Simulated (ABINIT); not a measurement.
Two runs on NiO2 (P-3m1).

It takes space group P-3m1 (No. 164, trigonal). The conventional cell has a = 2.799 Å, b = 2.799 Å, c = 4.618 Å, α = 90.00°, β = 90.00°, γ = 120.00°. Nearest to Ni lie 6 O at 1.88 Å. O has 3 Ni at 1.88 Å nearest. Farther neighbours and most contacts between anions are not listed.

```xyz
3
Lattice="2.7988 0.0000 0.0000 -1.3994 2.4238 0.0000 0.0000 0.0000 4.6183" Properties=species:S:1:pos:R:3 pbc="T T T"
Ni    0.0000    0.0000    2.3091
O     1.3994    0.8079    3.2607
O     0.0000    1.6159    1.3576
```

The cell and positions are those that the Materials Project relaxed with its own functionals (PBE, PBE+U or r2SCAN), kept fixed.

The first (ABINIT, G0W0 on LDA, norm-conserving files, 3×3×2 mesh, 35 bands, screening to 106.1 eV, Godby-Needs plasmon pole) moved the gap on the mesh from 1.12 eV to 2.05 eV.

**Question.** What gap does the second give (ABINIT, evGW0 on LDA, norm-conserving files, 3×3×2 mesh, 35 bands, screening to 106.1 eV, Godby-Needs plasmon pole, carried to self-consistency)?

2.20 eV, that is +0.15 eV from the first. Updating the levels in G widens the gap a little.

A denser mesh or path gives a starting gap of 0.87 eV: the GW mesh misses a band edge, so its gaps are not the fundamental one.

The 3×3×2 mesh is coarse for this cell, which bears on the long-range parts of exchange and screening.

Measured cost of this study's runs, whether or not they are used above (ABINIT, LDA, NiO2, 3 atoms, cutoff 45 Ha), all on 4 MPI ranks of Arm Neoverse N1, shared host:

| run | k-mesh | bands | screening cutoff | frequencies | runs | wall time |
| --- | --- | --- | --- | --- | --- | --- |
| SCF | 9×9×4 | – | – | – | 1 | 43 s |
| states at fixed density | 3×3×2 | 39 | – | – | 1 | 8.5 s |
| screening | 3×3×2 | 35 | 3.9 Ha | plasmon pole | 1 | 6 s |
| G0W0 self-energy | 3×3×2 | 35 | 3.9 Ha | plasmon pole | 1 | 4.7 s |
| evGW0 self-energy, one cycle | 3×3×2 | 35 | 3.9 Ha | plasmon pole | 4 | 19 to 20 s each |

Each time is that of one step. Some steps read the files of earlier runs, which need not all be listed here.

[Paths, hosts, dates, memory and timing lines, banners, echoed tables and standing remarks are left out of the program output.]

[Logs are printed without paths, hosts, clocks, repeated set-up lines and the standing remarks that a program may print on its own settings, such as how far it seeks lower states.]

[Runs of the session that timed out or met a known fault of the program may be left out.]

[Hosts, paths, dates, database ids (printed as entryN), source tags and the programs' standing remarks are cut or masked in the printed files.]

[G0W0 gaps are taken among the corrected bands and points alone; a level outside them can change the order at an edge.]

[Where the unnamed code stands beside ABINIT at settings called matched, ABINIT's density can come from a denser mesh and the files from another edition; pairs whose starting gaps differed by over 0.03 eV were left out, so agreement reads better than it is.]
